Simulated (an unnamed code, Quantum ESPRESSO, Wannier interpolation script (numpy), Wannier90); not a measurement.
# Spin Hall response of AlPt

Aim: the intrinsic spin Hall conductivity of AlPt and its change with filling.

Method: PBEsol, plane waves, spinors with spin–orbit coupling; Wannier interpolation on the unnamed code's states.

This is a report of a sequence of runs, with most program output left out.

**1. Starting point**

Symmetry: Pm-3m, No. 221, cubic system. The conventional cell has a = 3.092 Å, b = 3.092 Å, c = 3.092 Å, α = 90.00°, β = 90.00°, γ = 90.00°. Nearest to Al lie 8 Pt at 2.68 Å. Nearest to Pt lie 8 Al at 2.68 Å. Farther neighbours are not listed.

The cell is taken from the Materials Project. The cell comes from a database of computed structures and need not be a phase that has been made.

**2. SCF on spinors**

A spin Hall current needs spin–orbit coupling here, so the states are spinors from the start. The run fixes the density and the energy scale for the windows of the Wannier step. A path through the zone is solved too, as a test for the model.

File input.yaml:

```yaml
crystal:
  lattice:
    - [3.091546, 0.0, 0.0]
    - [0.0, 3.091546, 0.0]
    - [0.0, 0.0, 3.091546]
  atoms:
    - { symbol: Al, position: [0.0, 0.0, 0.0] }
    - { symbol: Pt, position: [0.5, 0.5, 0.5] }
kpoints:
  mp_grid: { grid: [7, 7, 7] }
  band_path:
    path:
      - [0.0, 0.0, 0.0]
      - [0.0, 0.5, 0.0]
      - [0.5, 0.5, 0.0]
      - [0.0, 0.0, 0.0]
      - [0.5, 0.5, 0.5]
      - [0.0, 0.5, 0.0]
    npoints: 15
scf:
  occupations: { method: fermi_dirac, width: 0.05 }
  n_extra_bands: 15
  max_iter: 120
hamiltonian:
  xc: pbesol
magnetization:
  noncollinear: true
  spin_orbit: true
output:
  write_bands: true
  eigenvalues: true
checkpoint:
  write: ck
```

Launch:

```console
> dft run input.yaml --threads 2 --pin off --max-ram 6144MiB --backend cpu --events-out ev --progress --plain --runs-dir out
```

It took 5.2 s on 2 threads of Arm Neoverse V2, shared host; peak memory 0.37 GiB; 9.9 s of CPU time.

This step gave:

```yaml
fermi_energy: 16.99 eV
```

The run, held to time reversal, converged; its Fermi energy lies at 16.99 eV on this program's zero.

**3. The Wannier set**

The dense sums are done on a tight-binding model made from this coarse mesh. The frozen window covers the Fermi energy, where the model has to be best; the outer window reaches high to give the trial orbitals states to project on.

Trial orbitals: Al 3s, Al 3p, Pt 6s, Pt 6p and Pt 5d (26 spinor functions). The windows are counted from the Fermi energy of the run before: outer to 41.3 eV above it, frozen to 3.0 eV.

input.yaml, the sections that differ from step 2:

```yaml
kpoints:
  mp_grid: { grid: [7, 7, 7] }
checkpoint:
  read: ck
output:
  wannier:
    kmesh: [5, 5, 5]
    projections:
      - { species: Al, l: s, shell: 3 }
      - { species: Al, l: p, shell: 3 }
      - { species: Pt, l: s, shell: 6 }
      - { species: Pt, l: p, shell: 6 }
      - { species: Pt, l: d, shell: 5 }
    seedname: w
    disentanglement:
      window: [5.1, 58.31]
      frozen_window: [5.1, 19.99]
      conv_tol: 1.0e-07
      mix: 0.5
    minimise: true
    conv_tol: 1.0e-05
    max_iter: 1500
    write_tb: true
# crystal, scf, hamiltonian, magnetization: as in step 2
```

Wall time 18 s (2 threads); peak memory 0.64 GiB.

Numbers from this step:

```
gauge-invariant spread                         : 21.56 Å²
total spread                                   : 28.10 Å²
line searches of the spread                    : 70
subspace iterations                            : 127
mean miss of frozen states between mesh points : 0.02431 eV
```

The run warns that some states missed the solver's threshold; the test on the path below shows whether that reached the model.

**4. Berry-phase sums**

Now the model is summed over the zone. Several meshes show the convergence; the finer ones use the symmetry of the state to skip equivalent points.

A script picks the subspace from the projections, lowers the spread by a short descent, and takes spin and orbital operators from the orthonormalised projections. Pairs of states closer than 0.02 eV are damped in the spin and orbital sums (the key broadening serves the optics alone). Meshes are rounded to multiples of the Wannier mesh, and the results are averaged over the point group, which imposes its zeros and equalities. The tops of the windows are set anew from the energies on the Wannier mesh. The key l_leaves_out drops the listed p shells from the orbital operator. 

File berry.in:

```
seed = w
model = projections
fermi_energy = 16.98790
temperature = 300
threads = 2
electrons = 13
meshes = 30 30 30  70 70 70  100 100 100
reduce_mesh = true
outer_window = 5.1 57.51
frozen_window = 5.1 19.99
subspace_iterations = 15
spread_steps = 150
start = atomic
l_leaves_out = 4  # p shells of the metals
broadening = 0.1
bands_file = bands.tsv
path = 0 0 0  0 0.5 0  0.5 0.5 0  0 0 0  0.5 0.5 0.5  0 0.5 0
check_window = 1.5
```

Launch:

```console
> python berry.py berry.in
```

Run time: 55 s. Hardware: 2 threads; peak memory 0.38 GiB.

The model misses the run's bands near the Fermi energy by more than 50 meV r.m.s. or 400 meV, so its sums are not taken as properties.

This step gave:

```yaml
least_singular_value_of_the_projections: 0.09319
miss_along_the_path_near_the_fermi_energy_r_m_s: 0.05827 eV
miss_along_the_path_near_the_fermi_energy_largest: 0.1913 eV
```

**5. What came out**

```json
{"Hall conductivities": "none obtained"}
```

**Reading.** No Hall value is taken from this chain: the model missed its limits, as told above.

[Logs and program files are shortened in this print: banners, set-up blocks, solver, clock and traceback lines can be left out without a mark of their own.]

[Logs are printed without paths, hosts, clocks, repeated set-up lines and the standing remarks that a program may print on its own settings, such as how far it seeks lower states.]

[Hosts, paths, dates, database ids (printed as entryN), source tags and the programs' standing remarks are cut or masked in the printed files.]

[Where a cell is said to come from a database of computed structures, the database is the Materials Project.]

[Lattice constants of own cells that a recipe calls measured were typed without a cited source.]

[This study's Quantum ESPRESSO runs used version 7.5.]
